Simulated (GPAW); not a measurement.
# Optical response of CaS (Oldhamite)

Aim: the dielectric function of CaS (Oldhamite), and the optical constants that follow from it. The cell comes from an older database entry, whose edges can differ from later determinations, mostly by under a per cent.

Method: DFT, PBE, plane-wave PAW (GPAW data sets), scalar-relativistic, RPA, optical limit, in GPAW 26.7.0.

The database entry behind the starting cell differs from later determinations by our own check (0.1 to 0.3 % short, probably kX units), so it need not match the best structure at ambient conditions.

## (1) Set-up

It takes space group Fm-3m (No. 225, cubic). Conventional cell: a = 5.686 Å, b = 5.686 Å, c = 5.686 Å, α = 90.00°, β = 90.00°, γ = 90.00°. Ca has 6 S at 2.84 Å nearest. Nearest to S lie 6 Ca at 2.84 Å. Farther neighbours and most contacts between anions are not listed.

Structure file:

```cif
data_structure
_symmetry_space_group_name_H-M 'P 1'
_symmetry_Int_Tables_number 1
_cell_length_a 4.0206
_cell_length_b 4.0206
_cell_length_c 4.0206
_cell_angle_alpha 60.000
_cell_angle_beta 60.000
_cell_angle_gamma 60.000
_cell_volume 45.96
loop_
_atom_site_label
_atom_site_type_symbol
_atom_site_fract_x
_atom_site_fract_y
_atom_site_fract_z
_atom_site_occupancy
Ca1 Ca 0.00000 0.00000 0.00000 1
S2 S 0.50000 0.50000 0.50000 1
```

## (2) Bands for the response

The response needs many more empty bands than the density does.

This step: DFT, PBE, plane-wave PAW (GPAW data sets), scalar-relativistic, bands at fixed density (GPAW 26.7.0).

The input, nscf.py:

```python
from ase.dft.bandgap import bandgap
from gpaw import GPAW, FermiDirac

calc = GPAW('gs.gpw').fixed_density(kpts={'size': (11, 11, 11), 'gamma': True}, nbands=49, convergence={'bands': 43},
                                    occupations=FermiDirac(0.001), txt='nscf.txt')
print('gap (eV)', bandgap(calc, output=None)[0])
print('direct gap (eV)', bandgap(calc, direct=True, output=None)[0])
print('top band over the Fermi level (eV)', min(calc.get_eigenvalues(kpt=k)[42] for k in range(len(calc.get_ibz_k_points()))) - calc.get_fermi_level())
calc.write('full.gpw', mode='all')
```

On the command line:

```console
> OMP_NUM_THREADS=1 python nscf.py
```

Numbers of over 12 decimals in the logs are rounded to 6 here.

The log of the run:

```text
Diagonalizing LCAO Hamiltonian
Converting LCAO to pw mode
convergence criteria:
- Maximum integral of absolute [eigenst]ate change: 4e-08 eV^2 / valence electron
maximum number of iterations: 150

SCF iterations
|iter     |      energy | eigst |  dens |
|iter:   1||             | +3.89 |       |
|iter:   2||             | +2.51 |       |
|iter:   3||             | +1.42 |       |
|iter:   4||             | +0.06 |       |
|iter:   5||             | -1.10 |       |
|iter:   6||             | -2.16 |       |
|iter:   7||             | -3.06 |       |
|iter:   8||             | -3.99 |       |
|iter:   9||             | -4.73 |       |
|iter:  10||             | -5.40 |       |
|iter:  11||             | -5.97 |       |
|iter:  12||             | -6.48 |       |
|iter:  13||             | -6.79 |       |
|iter:  14||             | -7.08 |       |
|iter:  15||             | -7.35 |       |
|iter:  16||             | -7.60c|       |
SCF steps: 16
  __  _  _
 | _ |_)|_||  |
 |__||  | ||/\| - 26.7.0

Versions:
  Python: 3.12.14
  ASE:    3.29.0
  Numpy:  2.5.5
  Scipy:  1.18.1
  Libxc:  7.0.0

Input parameters:
  mode=PW(ecut=500.0),
  convergence={'bands': 43},
  gpts=array([21, 21, 21]),
  kpts=MonkhorstPack(size=(11, 11, 11), gamma=True),
  maxiter=150,
  nbands=49,
  occupations=Occupations(name='fermi-dirac', width=0.001, fixmagmom=False),
  parallel={},
  xc=XC(name='PBE')

--- standard output ---
gap (eV) 2.400317
direct gap (eV) 3.203351
top band over the Fermi level (eV) 36.877943
```

Elapsed: 91 s, on 1 thread of Arm Neoverse V1, shared host; peak memory 0.2 GiB.

Read-outs, printed or worked out from the files:

- gap on the k-mesh: 2.400 eV
- direct gap on the mesh: 3.203 eV

## (3) Dielectric function, RPA

Transitions between filled and empty bands, summed over the zone, give the optical response, so mesh, band count and broadening shape it.

The induced potential is part of this response.

This step: DFT, PBE, plane-wave PAW (GPAW data sets), scalar-relativistic, RPA, optical limit (GPAW 26.7.0).

The input, df.py:

```python
from gpaw.response.df import DielectricFunction

df = DielectricFunction('full.gpw', frequencies={'type': 'nonlinear', 'domega0': 0.03, 'omega2': 8},
                        ecut=50,
                        eta=0.15,
                        nbands=43,
                        txt='df.txt')
for direction in ['x']:
    df.get_dielectric_function(xc='RPA', direction=direction, filename=f'df_{direction}.csv')
```

On the command line:

```console
> OMP_NUM_THREADS=1 python df.py
```

The log of the run:

```text
Using integrator: PointIntegrator
NonLinearFrequencyDescriptor(from 0.000 to 81.130 eV, 521 points)
Nonperiodic BCs:  [False False False]
Using integrator: PointIntegrator
NonLinearFrequencyDescriptor(from 0.000 to 81.130 eV, 521 points)
Nonperiodic BCs:  [False False False]

Calculating chi0 body with:
    Ground state adapter containing:
    Number of spins: 1
    Number of kpoints: 1331
    Number of irreducible kpoints: 56
    Number of completely occupied states: 8
    Number of partially occupied states: 8

    Linear response parametrization:
    q_c: [0.0, 0.0, 0.0]
    Number of frequency points: 521
    Planewave cutoff: 50.0
    Number of bands: 43
    Number of planewaves: 27
    Broadening (eta): 0.15

Integrating chi0 body.

Symmetries of q_c:
    Direct symmetries (Uq -> q): 48
    Indirect symmetries (TUq -> q): 0
In total 48 allowed symmetries.

56 groups of equivalent kpoints. 95.792637% reduction.

Integral kind: spectral function

Calculating chi0 optical extensions with:
    Ground state adapter containing:
    Number of spins: 1
    Number of kpoints: 1331
    Number of irreducible kpoints: 56
    Number of completely occupied states: 8
    Number of partially occupied states: 8

    Linear response parametrization:
    Number of frequency points: 521
    Planewave cutoff: 50.0
    Number of bands: 43
    Number of planewaves: 27
    Broadening (eta): 0.15
Integrating chi0 head and wings.

Symmetries of q_c:
    Direct symmetries (Uq -> q): 48
    Indirect symmetries (TUq -> q): 0
In total 48 allowed symmetries.

56 groups of equivalent kpoints. 95.792637% reduction.

Integral kind: spectral function wings
```

Elapsed: 11 s, on 1 thread; peak memory 0.22 GiB.

Numbers from this step:

```
electronic dielectric constant ε∞, mean over x, y and z (by symmetry where fewer were run) : 4.694
main peak of Im epsilon, first axis                                                        : 5.928 eV
```

Some rows of df_x.csv (energy; Re and Im without local fields; Re and Im with them):

```text
0.000000, 5.398034, 0.000000, 4.693466, 0.000000
0.429336, 5.422961, 0.017636, 4.713065, 0.013859
0.878195, 5.505172, 0.038101, 4.777606, 0.029868
1.347938, 5.663617, 0.064927, 4.901555, 0.050658
1.840057, 5.936742, 0.105969, 5.113866, 0.082002
2.356191, 6.414719, 0.185554, 5.481337, 0.141522
2.898142, 7.396100, 0.459584, 6.220871, 0.340965
3.467895, 8.536155, 2.425001, 7.078731, 1.722297
4.067647, 7.639882, 4.463651, 6.753879, 3.234175
4.699832, 6.395571, 5.483627, 5.895783, 4.362745
5.367152, 4.479894, 6.592938, 4.393477, 5.478017
6.072622, 2.556779, 7.238159, 2.800124, 6.232594
6.819608, 1.033872, 6.895275, 1.601426, 5.932148
7.611886, -0.291827, 6.544086, 0.337256, 5.923620
8.453705, -1.554393, 4.161044, -1.062031, 3.848023
9.349861, -1.502991, 2.346696, -1.292618, 2.245856
10.305790, -0.103131, 1.784893, -0.087495, 1.291302
11.327680, 0.205470, 2.363777, 0.539966, 1.475738
12.422601, -0.826367, 1.674373, -0.112724, 1.738641
13.598673, -0.278050, 0.970781, -0.036176, 0.940975
```

Values under the direct gap are tails of Lorentzian lines. The Im ε, E ∥ x by photon energy; read off at these points:

| photon energy (eV) | Im ε, E ∥ x |
| --- | --- |
| 0.00 | 0 |
| 0.50 | 0.0162 |
| 1.00 | 0.0347 |
| 1.50 | 0.0589 |
| 2.00 | 0.0961 |
| 2.50 | 0.170 |
| 3.00 | 0.456 |
| 3.50 | 1.83 |
| 4.00 | 3.09 |
| 4.50 | 4.08 |
| 5.00 | 5.12 |
| 5.32 | 5.51 |
| 5.50 | 4.93 |
| 5.92 | 6.58 |
| 6.00 | 6.49 |
| 6.50 | 6.16 |
| 6.60 | 6.35 |
| 7.00 | 5.42 |
| 7.44 | 6.12 |
| 7.50 | 6.01 |
| 8.00 | 4.66 |
| 8.50 | 3.74 |
| 9.00 | 2.80 |
| 9.50 | 1.88 |
| 10.00 | 1.37 |
| 10.50 | 1.33 |
| 11.00 | 1.29 |
| 11.50 | 1.58 |
| 12.00 | 1.85 |
| 12.18 | 1.90 |
| 12.50 | 1.68 |
| 13.00 | 1.19 |
| 13.50 | 0.990 |

Table of Re ε, E ∥ x by photon energy:

photon energy (eV), Re ε, E ∥ x and a bar from the least value:
```
      0.0       4.69 ######################
      0.5       4.72 ######################
      1.0       4.80 ######################
      1.5       4.96 #######################
      2.0       5.21 #######################
      2.5       5.63 #########################
      3.0       6.44 ############################
      3.5       7.06 ##############################
      4.0       6.82 #############################
      4.5       6.41 ############################
      5.0       5.56 #########################
      5.5       4.08 ###################
      6.0       3.24 ################
      6.5       2.94 ###############
      7.0       1.35 ##########
      7.5       0.58 #######
      8.0      -1.41 
      8.5      -1.05 #
      9.0      -1.24 #
      9.5      -1.21 #
     10.0      -0.39 ####
     10.5       0.01 #####
     11.0       0.20 ######
     11.5       0.39 ######
     12.0       0.35 ######
     12.5      -0.17 ####
     13.0      -0.14 ####
     13.5      -0.06 #####
```

The reflectivity at normal incidence, E ∥ x has structure finer than the step of the table below, so its rows give means over 0.25 eV, whole bins alone (the curve runs from 0 to 14.0 eV). Peaks (eV: height): 7.966: 38.5, 9.483: 38.7, 12.750: 23.9.

Table of reflectivity at normal incidence, E ∥ x by photon energy; means over each step:

photon energy (eV), reflectivity at normal incidence, E ∥ x (%) and a bar from the least value:
```
     0.25       13.6 ###
     0.50       13.7 ###
     0.75       13.8 ###
     1.00       13.9 ###
     1.25       14.2 ###
     1.50       14.5 ####
     1.75       14.8 ####
     2.00       15.3 #####
     2.25       15.8 #####
     2.50       16.6 ######
     2.75       17.6 #######
     3.00       19.0 #########
     3.25       20.4 ##########
     3.50       21.4 ###########
     3.75       22.0 ############
     4.00       22.7 #############
     4.25       22.8 #############
     4.50       23.7 ##############
     4.75       23.9 ##############
     5.00       25.0 ###############
     5.25       25.3 ################
     5.50       23.8 ##############
     5.75       26.1 ################
     6.00       28.4 ###################
     6.25       26.0 ################
     6.50       27.7 ##################
     6.75       29.0 ####################
     7.00       27.8 ##################
     7.25       28.3 ###################
     7.50       31.7 #######################
     7.75       35.0 ##########################
     8.00       37.4 #############################
     8.25       33.5 #########################
     8.50       34.4 ##########################
     8.75       36.3 ############################
     9.00       36.2 ############################
     9.25       37.1 #############################
     9.50       38.4 ##############################
     9.75       34.3 #########################
    10.00       25.8 ################
    10.25       20.7 ##########
    10.50       17.2 #######
    10.75       15.0 ####
    11.00       13.9 ###
    11.25       11.1 
    11.50       12.9 ##
    11.75       12.5 ##
    12.00       15.4 #####
    12.25       18.8 ########
    12.50       21.4 ###########
    12.75       23.1 #############
    13.00       20.9 ###########
    13.25       19.9 ##########
    13.50       18.5 ########
    13.75       16.7 ######
```

The refractive index n and extinction k by photon energy:

| photon energy (eV) | n | k |
| --- | --- | --- |
| 0.0 | 2.17 | 0 |
| 0.5 | 2.17 | 0.00374 |
| 1.0 | 2.19 | 0.00792 |
| 1.5 | 2.23 | 0.0132 |
| 2.0 | 2.28 | 0.0211 |
| 2.5 | 2.37 | 0.0358 |
| 3.0 | 2.54 | 0.0897 |
| 3.5 | 2.68 | 0.341 |
| 4.0 | 2.68 | 0.578 |
| 4.5 | 2.65 | 0.771 |
| 5.0 | 2.56 | 1.00 |
| 5.5 | 2.29 | 1.08 |
| 6.0 | 2.29 | 1.42 |
| 6.5 | 2.21 | 1.39 |
| 7.0 | 1.86 | 1.46 |
| 7.5 | 1.82 | 1.65 |
| 8.0 | 1.31 | 1.77 |
| 8.5 | 1.19 | 1.57 |
| 9.0 | 0.954 | 1.47 |
| 9.5 | 0.716 | 1.31 |
| 10.0 | 0.718 | 0.953 |
| 10.5 | 0.819 | 0.812 |
| 11.0 | 0.867 | 0.744 |
| 11.5 | 1.00 | 0.785 |
| 12.0 | 1.06 | 0.877 |
| 12.5 | 0.872 | 0.963 |
| 13.0 | 0.728 | 0.821 |
| 13.5 | 0.683 | 0.725 |

Values under the direct gap are tails of Lorentzian lines. Im ε, E ∥ x against photon energy; read off at these points:

| photon energy (eV) | without local fields | with local fields |
| --- | --- | --- |
| 0.000 | 0 | 0 |
| 0.250 | 0.0102 | 0.00799 |
| 0.500 | 0.0207 | 0.0162 |
| 0.750 | 0.0319 | 0.0250 |
| 1.000 | 0.0444 | 0.0347 |
| 1.250 | 0.0586 | 0.0458 |
| 1.500 | 0.0757 | 0.0589 |
| 1.750 | 0.0969 | 0.0751 |
| 2.000 | 0.125 | 0.0961 |
| 2.250 | 0.164 | 0.125 |
| 2.500 | 0.224 | 0.170 |
| 2.750 | 0.333 | 0.250 |
| 3.000 | 0.619 | 0.456 |
| 3.250 | 1.44 | 1.04 |
| 3.500 | 2.58 | 1.83 |
| 3.750 | 3.38 | 2.35 |
| 4.000 | 4.33 | 3.09 |
| 4.250 | 4.71 | 3.54 |
| 4.500 | 5.34 | 4.08 |
| 4.750 | 5.50 | 4.37 |
| 5.000 | 6.37 | 5.12 |
| 5.250 | 6.68 | 5.41 |
| 5.500 | 5.88 | 4.93 |
| 5.750 | 7.23 | 5.73 |
| 5.867 | 7.99 | 6.51 |
| 5.918 | 7.92 | 6.59 |
| 6.000 | 7.63 | 6.49 |
| 6.250 | 6.46 | 5.48 |
| 6.500 | 7.41 | 6.16 |
| 6.548 | 7.58 | 6.34 |
| 6.750 | 7.06 | 6.00 |
| 7.000 | 6.16 | 5.42 |
| 7.250 | 6.54 | 5.70 |
| 7.381 | 6.94 | 6.11 |
| 7.500 | 6.69 | 6.01 |
| 7.750 | 6.53 | 6.02 |
| 8.000 | 4.92 | 4.66 |
| 8.250 | 4.39 | 4.00 |
| 8.500 | 4.04 | 3.74 |
| 8.750 | 3.46 | 3.39 |
| 9.000 | 2.93 | 2.80 |
| 9.250 | 2.60 | 2.46 |
| 9.500 | 1.95 | 1.88 |
| 9.750 | 1.52 | 1.37 |
| 10.000 | 1.69 | 1.37 |
| 10.250 | 1.76 | 1.28 |
| 10.500 | 1.77 | 1.33 |
| 10.750 | 1.88 | 1.36 |
| 11.000 | 1.80 | 1.29 |
| 11.250 | 2.21 | 1.35 |
| 11.500 | 2.26 | 1.58 |
| 11.750 | 2.33 | 1.58 |
| 11.866 | 2.43 | 1.75 |
| 12.000 | 2.28 | 1.85 |
| 12.250 | 1.86 | 1.87 |
| 12.500 | 1.57 | 1.68 |
| 12.750 | 1.18 | 1.37 |
| 13.000 | 1.14 | 1.19 |
| 13.250 | 1.01 | 1.06 |
| 13.500 | 0.983 | 0.990 |
| 13.750 | 0.954 | 0.880 |

At chosen wavelengths:

| wavelength (nm) | n | k | R (%) | 1/α |
| --- | --- | --- | --- | --- |
| 1550 | 2.18 | 0.006 | 13.8 | 20 µm |
| 1064 | 2.20 | 0.010 | 14.1 | 8.9 µm |
| 800 | 2.23 | 0.014 | 14.5 | 4.6 µm |
| 532 | 2.34 | 0.029 | 16.1 | 1.4 µm |
| 365 | 2.67 | 0.275 | 21.2 | 106 nm |
| 308 | 2.67 | 0.588 | 22.7 | 42 nm |
| 248 | 2.56 | 1.000 | 25.1 | 20 nm |

Below the direct gap, k and the depth come from the tails of the Lorentzian lines, not from transitions.

Rows near the edge hang on the gap, which this functional as a rule makes too small, and phonon-assisted absorption is left out.

## (4) Results

| Quantity | Value |
| --- | --- |
| electronic dielectric constant ε∞, mean over x, y and z (by symmetry where fewer were run) (RPA) | 4.69 |
| main peak of Im epsilon, first axis | 5.93 eV |

**Reading.** At this level (PBE, RPA) CaS has ε∞ = 4.69 and n = 2.18 at 1550 nm, and Im ε peaks at 5.9 eV. On the mesh the gap is 2.40 eV and the least direct gap 3.20 eV, so on this mesh the band edges lie at different points. Local fields change the static value along x from 5.40 to 4.69 (-13 %). Distinct maxima of Im ε, read by a parabola through the highest points, lie at 5.33 eV (5.5), 5.93 eV (6.6), 6.58 eV (6.4) and 7.41 eV (6.1). Excitons and phonon-assisted transitions are missing; PBE gaps are as a rule too small, which pulls the onset down and ε∞ up. The sum runs over mesh points, so small or evenly spaced maxima can still be ripples of the mesh.

[Machine, clock and banner lines and Python warnings are left out of the logs.]

[Logs are printed without paths, hosts, clocks, repeated set-up lines and the standing remarks that a program may print on its own settings, such as how far it seeks lower states.]

[Hosts, paths, dates, database ids (printed as entryN), source tags and the programs' standing remarks are cut or masked in the printed files.]
